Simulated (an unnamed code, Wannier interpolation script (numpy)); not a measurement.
# MnAu: Hall response at cheaper and tighter settings, part 2 of 2

Cheaper and tighter settings are run for MnAu. Which results move, and what do they cost?

unnamed code; PBEsol, plane waves, spinors with spin–orbit coupling; Wannier interpolation.

So far. Step 5 (SCF on spinors, the unnamed code): The run ends ferromagnetic, in the typed pattern. Step 5 (SCF on spinors, the unnamed code): Against the run before, the free energy moves by -306 meV an atom.

### Step 7. Sums over the zone

Level of this step: Wannier interpolation of PBEsol plane-wave DFT on spinors with spin-orbit coupling, norm-conserving fully relativistic potentials; rigid bands, intrinsic parts; majority spin along the axis (Wannier interpolation script (numpy)).

The script again builds its own model from the overlaps and sums it.

The input, berry.in:

```
seed = w
model = projections
fermi_energy = 16.90441
temperature = 300
threads = 2
electrons = 18
moments = -0.000 0.000 3.687  0.000 0.000 0.122
meshes = 16 16 16  36 36 36  56 56 56
reduce_mesh = true
outer_window = 7.58 54.68
frozen_window = 7.58 19.90
subspace_iterations = 15
spread_steps = 150
start = atomic
broadening = 0.1
plane = -0.5 -0.5 -0.0  1 0 0  0 1 0
plane_points = 61
node_window = 0.2
node_mesh = 14
tight_binding_limit = true
bands_file = bands.tsv
path = 0 0 0  0 0.5 0  0.5 0.5 0  0 0 0  0 0 0.5  0 0.5 0.5
check_window = 1.5
```

Started as:

```
> python berry.py berry.in
```

Numbers of over 12 decimals in the logs are rounded to 6 here.

What it wrote:

```text
Wannier interpolation of Berry-phase quantities

 bands 89, functions 36, k-points 64 (4 4 4), neighbours 6
 states in the outer window: 64 to 72; frozen: 20 to 25
 subspace: Omega_I = 25.4770 A^2 after 15 iterations; least singular value of the projections 8.61e-02; spread descent 40 steps; share on the trial orbitals 0.9875
 total spread 41.5183 A^2
   n      centre (A)                     spread (A^2)
   1    1.5944    1.5944    1.6549     1.4965
   2    1.5944    1.5944    1.6549     1.5031
   3    1.5944    1.5944    1.6549     1.7593
   4    1.5944    1.5944    1.6549     1.8661
   5    1.5944    1.5944    1.6549     1.7440
   6    1.5944    1.5944    1.6549     1.8208
[...]
sums are averaged over 16 operations of the point group (8 with time reversal)
 Fermi level of the model for 18 electrons at 300 K: 16.9306 eV (+26 meV from the typed one)

 bands on the path within 1.5 eV of the Fermi level: miss against the run's own, r.m.s. 9.7 meV, largest 50 meV (681 levels)
 model ready after 10 s

 anomalous Hall conductivity at the Fermi level (S/cm)
   mesh            T = 0: yz          zx          xy    |  T: yz          zx          xy       seconds   points summed
   16   16   16          0.0         0.0      -322.6  |         0.0         0.0      -230.2       5.8      4096
   36   36   36          0.0         0.0      -230.9  |         0.0         0.0      -194.9       6.9      4800
   56   56   56          0.0         0.0      -210.6  |         0.0         0.0      -216.2      26.7     18432
 mesh 16 16 16: spin Hall z:xy x:yz y:zx      67.1     327.9     -72.4; orbital     815.0     991.3     680.9; Nernst   0.000   0.000   0.549
 mesh 36 36 36: spin Hall z:xy x:yz y:zx      91.1     282.8    -125.6; orbital     834.0     949.5     660.4; Nernst   0.000   0.000   0.040
 mesh 56 56 56: spin Hall z:xy x:yz y:zx      76.4     200.8     -79.7; orbital     781.3     961.8     692.7; Nernst   0.000   0.000   0.378
 without the off-diagonal position elements, mesh 36 36 36, at T:         0.0         0.0      -181.1
 largest part removed by the averaging on the shifted mesh 16 16 16 (noise of model and mesh): ahc 51, shc 108, ohc 80

 at the Fermi level, T = 300 K: states below 17.999, density of states 1.093 /eV a cell
 anomalous Nernst conductivity yz zx xy (A/(m K)):     0.000     0.000     0.378
 plasma energies xx yy zz (eV):    6.598    6.598    6.706
 spin moment of the model (muB):    0.000    0.000    4.173
 orbital moment about the atoms (muB):   0.0000   0.0000   0.0318
 spin Hall conductivity ((hbar/e) S/cm); rows current, columns field
   x         0.0        0.0        0.0
             0.0        0.0      200.8
             0.0       79.7        0.0
   y         0.0        0.0     -200.8
             0.0        0.0        0.0
           -79.7        0.0        0.0
   z         0.0       76.4        0.0
           -76.4        0.0        0.0
             0.0        0.0        0.0
 orbital (atom-centred) Hall conductivity ((hbar/e) S/cm); rows current, columns field
   x         0.0        0.0        0.0
             0.0        0.0      961.8
             0.0     -692.7        0.0
   y         0.0        0.0     -961.8
             0.0        0.0        0.0
           692.7        0.0        0.0
   z         0.0      781.3        0.0
          -781.3        0.0        0.0
             0.0        0.0        0.0
[...]
curvature map on 61 x 61 points: largest |Omega| x y z (A^2)        0.0        0.0       85.6

 touching points of neighbouring bands within 0.2 eV: 22 found (7 s; the search isn't exhaustive)
    k (fractional)              lower band  E-EF (eV)  Chern number
  -0.3360  -0.2137   0.5000       18       0.148 line or unresolved
  -0.2137  -0.3360   0.5000       18       0.148 line or unresolved
   0.3903  -0.3903   0.2322       18      -0.088 line or unresolved
  -0.3903   0.3903   0.2322       18      -0.088 line or unresolved
   0.3456  -0.3456   0.3188       17      -0.156 line or unresolved
  -0.3456   0.3456   0.3188       17      -0.156 line or unresolved
   0.3327   0.3327   0.3664       18      -0.014 line or unresolved
   0.3903   0.3903   0.2322       18      -0.088 line or unresolved
   0.2524   0.3046  -0.5000       18       0.196 line or unresolved
   0.3046   0.2524  -0.5000       18       0.196 line or unresolved
  -0.3327  -0.3327  -0.3664       18      -0.014 line or unresolved
   0.3327   0.3327  -0.3664       18      -0.014 line or unresolved
  -0.5000  -0.5000  -0.0528       19      -0.174       +1
   0.3327  -0.3327   0.3664       18      -0.014 line or unresolved
  -0.3327   0.3327   0.3664       18      -0.014 line or unresolved
   0.3903   0.3903  -0.2322       18      -0.088 line or unresolved
  -0.5000   0.5000   0.0528       19      -0.174       -1
  -0.3903  -0.3903  -0.2322       18      -0.088 line or unresolved
   0.4124  -0.4115   0.0000       19       0.079 line or unresolved
  -0.4115   0.4124   0.0000       19       0.079 line or unresolved
   0.3317  -0.2193   0.5000       18       0.157 line or unresolved
  -0.2193   0.3317  -0.5000       18       0.157 line or unresolved

 done after 65 s
```

Elapsed: 66 s, on 2 threads of Arm Neoverse V1, shared host; peak memory 0.33 GiB.

Counting electrons on the dense mesh moves the Fermi energy by +26 meV from the typed one; the mesh and smearing of the self-consistent run and the miss of the model all enter. All sums of the script use the moved value.

The model follows the run's bands within 1.5 eV of the Fermi energy to 9.7 meV r.m.s. and 50 meV at worst, inside the 50 and 400 meV that were set as limits.

On the meshes from coarse to fine the Hall conductivity along the spin axis at 300 K reads -230, -195 and -216 S/cm. The last step changes it by about 10 %.

On the meshes from coarse to fine the spin Hall component z:xy at 300 K reads 67, 91 and 76 (hbar/e) S/cm. The last step changes it by about 19 %, so the sum is not converged.

### Step 8. SCF on spinors, the unnamed code

The chain is run anew with the cutoff, the self-consistent mesh, the Wannier mesh and the top of the frozen window raised together, so their effects aren't told apart.

Starting order: parallel moments, majority spin along (0.00, 0.00, 1.00).

The input, input.yaml:

```yaml
crystal:
  lattice:
    - [3.188725, 0.0, 0.0]
    - [0.0, 3.188725, 0.0]
    - [0.0, 0.0, 3.309863]
  atoms:
    - { symbol: Mn, position: [0.5, 0.5, 0.5], spin: 3.5, spin_axis: [0.0, 0.0, 1.0] }
    - { symbol: Au, position: [0.0, 0.0, 0.0] }
kpoints:
  mp_grid: { grid: [8, 8, 8] }
  band_path:
    path:
      - [0.0, 0.0, 0.0]
      - [0.0, 0.5, 0.0]
      - [0.5, 0.5, 0.0]
      - [0.0, 0.0, 0.0]
      - [0.0, 0.0, 0.5]
      - [0.0, 0.5, 0.5]
    npoints: 15
scf:
  occupations: { method: fermi_dirac, width: 0.05 }
  n_extra_bands: 20
  max_iter: 120
hamiltonian:
  xc: pbesol
  pseudopotentials: { kind: nc_fr }
magnetization:
  noncollinear: true
  spin_orbit: true
basis:
  ecutwfc: 1310.0
output:
  write_bands: true
  eigenvalues: true
checkpoint:
  write: ck
```

Started as:

```
> dft run input.yaml --threads 2 --pin off --max-ram 5120MiB --backend cpu --events-out ev --progress --plain --runs-dir out
```

What it wrote:

```text
[...]
Crystal: 2 atoms, lattice volume = 33.655 Å³
Basis set: ecut = 1310 eV, 3655 PW (Γ)
Bands: 54, of which v1, the nominal top of the filled ones, is band 34 counted from 1 (33 counted from 0)
Symmetry: 8 space group operations + 8 with time reversal
[...]
k-points: 75 of 512 (time reversal used)
Projection manifold: j_resolved (fully-relativistic pseudo-atomic orbitals)
[...]
k-point 0: bands = [... 30 lower, 15.2513, 15.3398, 15.4862, 17.7521, 17.9174, 18.7761, 18.8369, 18.8816, ... 16 higher]
  k-point 1: bands = [... 30 lower, 15.0555, 15.2627, 15.2827, 17.6430, 17.8719, 18.5105, 18.6486, 18.7855, ... 16 higher]
  k-point 2: bands = [... 30 lower, 14.6886, 14.8363, 15.0581, 17.3505, 17.3710, 17.9341, 18.2024, 18.3867, ... 16 higher]
  k-point 74: bands = [... 30 lower, 14.9663, 15.5426, 15.6874, 15.9711, 19.1147, 19.2095, 19.9234, 19.9511, ... 16 higher]
[key lines of the parts left out:]
SCF converged after 12 iterations
Magnetization: |M| = 4.1350 μB,  M = (+0.0000, +0.0000, +4.1350) μB
Free energy (F): -6977.719205 eV
Fermi energy:    16.907317 eV
```

The job ended after 2.6 min (2 threads; peak memory 1.1 GiB; 5.2 min of CPU time).

Numbers from this step:

```
Fermi energy  : 16.91 eV
magnetization : 4.135 μB
```

The run ends ferromagnetic, in the typed pattern.

Against the run before, the free energy moves by -46 meV an atom.

### Step 9. Overlaps and projections

The Wannier step is made anew for this run.

Trial orbitals: Mn 4s, Mn 4p, Mn 3d, Au 6s, Au 6p and Au 5d (36 spinor functions). The windows are counted from the Fermi energy of the run before: outer to 37.9 eV above it, frozen to 4.0 eV.

input.yaml, the sections that differ from step 8:

```yaml
kpoints:
  mp_grid: { grid: [8, 8, 8] }
checkpoint:
  read: ck
  post_process_only: true
output:
  wannier:
    kmesh: [5, 5, 5]
    projections:
      - { species: Mn, l: s, shell: 4 }
      - { species: Mn, l: p, shell: 4 }
      - { species: Mn, l: d, shell: 3 }
      - { species: Au, l: s, shell: 6 }
      - { species: Au, l: p, shell: 6 }
      - { species: Au, l: d, shell: 5 }
    seedname: w
    disentanglement:
      window: [7.59, 54.79]
      frozen_window: [7.59, 20.91]
      conv_tol: 1.0e-07
      mix: 1.0
    minimise: true
    conv_tol: 1.0e-05
    max_iter: 1500
    write_tb: true
    ahc: { kmesh: [15, 15, 15], sigma_tolerance_s_per_cm: 10.0 }
# crystal, scf, hamiltonian, magnetization, basis: as in step 8
```

What it wrote:

```text
Mn: the file doesn't list 4p, so it is added from the neutral free atom
Au: the file doesn't list 6p, so it is added from the neutral free atom
[...]
Crystal: 2 atoms, lattice volume = 33.655 Å³
Basis set: ecut = 1310 eV, 3655 PW (Γ)
Bands: 54, of which v1, the nominal top of the filled ones, is band 34 counted from 1 (33 counted from 0)
Symmetry: 8 space group operations + 8 with time reversal
[...]
k-point 0: bands = [... 30 lower, 15.2513, 15.3398, 15.4862, 17.7521, 17.9174, 18.7761, 18.8369, 18.8816, ... 16 higher]
  k-point 1: bands = [... 30 lower, 15.0555, 15.2627, 15.2827, 17.6430, 17.8719, 18.5105, 18.6486, 18.7855, ... 16 higher]
  k-point 2: bands = [... 30 lower, 14.6886, 14.8363, 15.0581, 17.3505, 17.3710, 17.9341, 18.2024, 18.3867, ... 16 higher]
  k-point 74: bands = [... 30 lower, 14.9663, 15.5426, 15.6874, 15.9711, 19.1147, 19.2095, 19.9234, 19.9511, ... 16 higher]
[...]
[key lines of the parts left out:]
Magnetization: |M| = 4.1350 μB,  M = (+0.0000, +0.0000, +4.1350) μB
Free energy (F): -6977.719205 eV
Fermi energy:    16.907317 eV
```

Elapsed: 6.7 min, on 2 threads; peak memory 2.4 GiB; 13 min of CPU time.

Numbers from this step:

| Quantity | Value |
| --- | --- |
| gauge-invariant spread | 26.40 Å² |
| total spread | 32.56 Å² |
| line searches of the spread | 37 |
| subspace iterations | 63 |
| mean miss of frozen states between mesh points | 0.005093 eV |

The run warns that some states missed the solver's threshold; the test on the path below shows whether that reached the model.

### Step 10. Interpolation on dense meshes

The script again builds its own model from the overlaps and sums it.

The input, berry.in:

```
seed = w
model = projections
fermi_energy = 16.90732
temperature = 300
threads = 2
electrons = 18
moments = 0.000 0.000 3.671  0.000 -0.000 0.111
meshes = 15 15 15  35 35 35  55 55 55
reduce_mesh = true
outer_window = 7.59 54.47
frozen_window = 7.59 20.91
subspace_iterations = 15
spread_steps = 150
start = atomic
broadening = 0.1
plane = -0.5 -0.0 -0.5  1 0 0  0 0 1
plane_points = 61
node_window = 0.2
node_mesh = 14
tight_binding_limit = true
bands_file = bands.tsv
path = 0 0 0  0 0.5 0  0.5 0.5 0  0 0 0  0 0 0.5  0 0.5 0.5
check_window = 1.5
```

Started as:

```
> python berry.py berry.in
```

What it wrote:

```text
Wannier interpolation of Berry-phase quantities

 bands 86, functions 36, k-points 125 (5 5 5), neighbours 6
 states in the outer window: 64 to 69; frozen: 22 to 25
 subspace: Omega_I = 26.3768 A^2 after 15 iterations; least singular value of the projections 8.62e-02; spread descent 48 steps; share on the trial orbitals 0.9892
 total spread 43.2025 A^2
   n      centre (A)                     spread (A^2)
   1    1.5944    1.5944    1.6549     1.5751
   2    1.5944    1.5944    1.6549     1.5384
   3    1.5944    1.5944    1.6549     1.8643
   4    1.5944    1.5944    1.6549     1.9612
   5    1.5944    1.5944    1.6549     1.8326
   6    1.5944    1.5944    1.6549     1.9392
[...]
sums are averaged over 16 operations of the point group (8 with time reversal)
 Fermi level of the model for 18 electrons at 300 K: 16.9365 eV (+29 meV from the typed one)

 bands on the path within 1.5 eV of the Fermi level: miss against the run's own, r.m.s. 19.7 meV, largest 89 meV (681 levels)
 model ready after 19 s

 anomalous Hall conductivity at the Fermi level (S/cm)
   mesh            T = 0: yz          zx          xy    |  T: yz          zx          xy       seconds   points summed
   15   15   15          0.0         0.0        43.8  |         0.0         0.0       113.6       5.4      3375
   35   35   35          0.0         0.0      -242.4  |         0.0         0.0      -215.6       7.7      5000
   55   55   55          0.0         0.0      -214.1  |         0.0         0.0      -235.0      23.6     15750
 mesh 15 15 15: spin Hall z:xy x:yz y:zx     143.9     274.7     -34.8; orbital     722.8    1063.6     698.8; Nernst   0.000   0.000  -1.081
 mesh 35 35 35: spin Hall z:xy x:yz y:zx      93.3     192.3     -98.5; orbital     804.4     972.8     687.6; Nernst   0.000   0.000   0.701
 mesh 55 55 55: spin Hall z:xy x:yz y:zx      95.5     224.8    -111.9; orbital     818.2     976.8     660.8; Nernst   0.000   0.000   0.493
 without the off-diagonal position elements, mesh 35 35 35, at T:         0.0         0.0      -201.8
 largest part removed by the averaging on the shifted mesh 15 15 15 (noise of model and mesh): ahc 112, shc 54, ohc 121

 at the Fermi level, T = 300 K: states below 18.001, density of states 1.070 /eV a cell
 anomalous Nernst conductivity yz zx xy (A/(m K)):     0.000     0.000     0.493
 plasma energies xx yy zz (eV):    6.452    6.452    6.500
 spin moment of the model (muB):    0.000    0.000    4.161
 orbital moment about the atoms (muB):   0.0000   0.0000   0.0317
 spin Hall conductivity ((hbar/e) S/cm); rows current, columns field
   x         0.0        0.0        0.0
             0.0        0.0      224.8
             0.0      111.9        0.0
   y         0.0        0.0     -224.8
             0.0        0.0        0.0
          -111.9        0.0        0.0
   z         0.0       95.5        0.0
           -95.5        0.0        0.0
             0.0        0.0        0.0
 orbital (atom-centred) Hall conductivity ((hbar/e) S/cm); rows current, columns field
   x         0.0        0.0        0.0
             0.0        0.0      976.8
             0.0     -660.8        0.0
   y         0.0        0.0     -976.8
             0.0        0.0        0.0
           660.8        0.0        0.0
   z         0.0      818.2        0.0
          -818.2        0.0        0.0
             0.0        0.0        0.0
[...]
curvature map on 61 x 61 points: largest |Omega| x y z (A^2)       29.0        0.0       26.9

 touching points of neighbouring bands within 0.2 eV: 25 found (12 s; the search isn't exhaustive)
    k (fractional)              lower band  E-EF (eV)  Chern number
  -0.3249   0.3249   0.3622       18       0.020 line or unresolved
   0.3249  -0.3249   0.3622       18       0.020 line or unresolved
  -0.3282  -0.3282   0.3329       17      -0.139 line or unresolved
  -0.4130   0.4130   0.1794       18      -0.131       -1
   0.4130  -0.4130   0.1794       18      -0.131       -1
   0.3249   0.3249   0.3622       18       0.020 line or unresolved
   0.4130   0.4130  -0.1794       18      -0.131       +1
  -0.3468  -0.1982  -0.5000       18       0.113 line or unresolved
  -0.1982  -0.3468  -0.5000       18       0.113 line or unresolved
   0.3249   0.3249  -0.3622       18       0.020 line or unresolved
   0.5000  -0.5000  -0.0561       19      -0.104       +1
  -0.3282   0.3282  -0.3329       17      -0.139 line or unresolved
   0.3282  -0.3282  -0.3329       17      -0.139 line or unresolved
  -0.4130  -0.4130  -0.1794       18      -0.131       +1
  -0.5000   0.5000   0.0561       19      -0.104       -1
  -0.3249  -0.3249   0.3622       18       0.020 line or unresolved
  -0.2127   0.3350   0.5000       18       0.144 line or unresolved
   0.3350  -0.2127   0.5000       18       0.144 line or unresolved
   0.4155  -0.3904   0.0000       19       0.165 line or unresolved
  -0.3904   0.4155   0.0000       19       0.165 line or unresolved
   0.3360   0.2115  -0.5000       18       0.142 line or unresolved
   0.2115   0.3360  -0.5000       18       0.142 line or unresolved
  -0.3249   0.3249  -0.3622       18       0.020 line or unresolved
   0.3249  -0.3249  -0.3622       18       0.020 line or unresolved
   0.4130   0.4130   0.1794       18      -0.131       -1

 done after 80 s
```

It took 81 s on 2 threads; peak memory 0.57 GiB.

Counting electrons on the dense mesh moves the Fermi energy by +29 meV from the typed one; the mesh and smearing of the self-consistent run and the miss of the model all enter. All sums of the script use the moved value.

The model follows the run's bands within 1.5 eV of the Fermi energy to 20 meV r.m.s. and 89 meV at worst, inside the 50 and 400 meV that were set as limits.

On the meshes from coarse to fine the Hall conductivity along the spin axis at 300 K reads 114, -216 and -235 S/cm. The last step changes it by about 8 %.

On the meshes from coarse to fine the spin Hall component z:xy at 300 K reads 144, 93 and 96 (hbar/e) S/cm. The last step changes it by about 2 %.

### Step 11. The runs together

```tsv
run	Hall conductivity along the spin axis (S/cm)	spin Hall conductivity ((hbar/e) S/cm)	miss along the path near the Fermi energy, r.m.s. (eV)	core-minutes
910 eV, SCF 5×5×5, Wannier 4×4×4	-261	85	0.0185	9.0
1040 eV, SCF 7×7×6, Wannier 4×4×4	-216	76	0.00973	11
1310 eV, SCF 8×8×8, Wannier 5×5×5	-235	96	0.0197	21
```

The runs together. Table of anomalous Hall conductivity by shift of the Fermi energy, zero at the neutral filling:

```tsv
shift of the Fermi energy (eV)	910 eV, SCF 5×5×5, Wannier 4×4×4 (S/cm)	1040 eV, SCF 7×7×6, Wannier 4×4×4 (S/cm)	1310 eV, SCF 8×8×8, Wannier 5×5×5 (S/cm)
-1.50	85.2	86.6	237
-1.35	264	614	409
-1.20	752	393	559
-1.05	268	-85	97.1
-0.95	-103	-115	-93.7
-0.80	-195	-181	-202
-0.65	-236	-205	-221
-0.50	-284	-234	-237
-0.35	-298	-205	-232
-0.20	-346	-268	-255
-0.05	-247	-183	-211
0.00	-261	-216	-235
0.05	-256	-231	-267
0.20	-228	-163	-246
0.35	-347	-400	-336
0.50	-423	-503	-816
0.65	-153	-256	-218
0.80	-152	-147	-109
0.95	245	281	212
1.05	132	183	236
1.20	92.3	72.1	118
1.35	341	158	146
1.50	352	236	259
```

### Step 12. Summary of results

| Property | Result |
| --- | --- |
| Hall conductivity along the spin axis, 910 eV, SCF 5×5×5, Wannier 4×4×4 | -261 S/cm, in doubt |
| Hall conductivity along the spin axis, 1040 eV, SCF 7×7×6, Wannier 4×4×4 | -216 S/cm |
| Hall conductivity along the spin axis, 1310 eV, SCF 8×8×8, Wannier 5×5×5 | -235 S/cm, in doubt |

What this shows: From the first to the last of the runs compared the Hall conductivity along the spin axis goes from -261 to -235 S/cm, at 2.4 times the cost; the last two runs differ by about 19, less than the last mesh step of their own sums (21), so at the Fermi energy no effect of these settings is shown. In doubt for 910 eV, SCF 5×5×5, Wannier 4×4×4: the Hall value (not converged in the mesh) and the spin Hall value (on the coarsest mesh the averaging over the point group removed a part that isn't small against it). In doubt for 1040 eV, SCF 7×7×6, Wannier 4×4×4: the spin Hall value (not converged in the mesh; on the coarsest mesh the averaging over the point group removed a part that isn't small against it). In doubt for 1310 eV, SCF 8×8×8, Wannier 5×5×5: the Hall value (the coarsest mesh lies far off, so two meshes alone agree). The key l_leaves_out is set in some of the runs alone, so the orbital Hall values in their logs rest on different operators. The spin Hall value goes 85? → 76? → 96 (? marks a value in doubt). The net moment goes 3.91 → 4.18 → 4.14 μB, and the miss along the path 19 → 9.7 → 20 meV. Only the intrinsic part is computed; wherever there are carriers, scattering adds side-jump and skew parts of either sign. The typed magnetic state was kept; it was not shown to be the lowest, and a real sample may order otherwise. The cell comes from a database of computed structures and need not be a phase that has been made.

[Logs and program files are shortened in this print: banners, set-up blocks, solver, clock and traceback lines can be left out without a mark of their own.]

[Logs are printed without paths, hosts, clocks, repeated set-up lines and the standing remarks that a program may print on its own settings, such as how far it seeks lower states.]

[Hosts, paths, dates, database ids (printed as entryN), source tags and the programs' standing remarks are cut or masked in the printed files.]

[Where a cell is said to come from a database of computed structures, the database is the Materials Project.]

[Lattice constants of own cells that a recipe calls measured were typed without a cited source.]
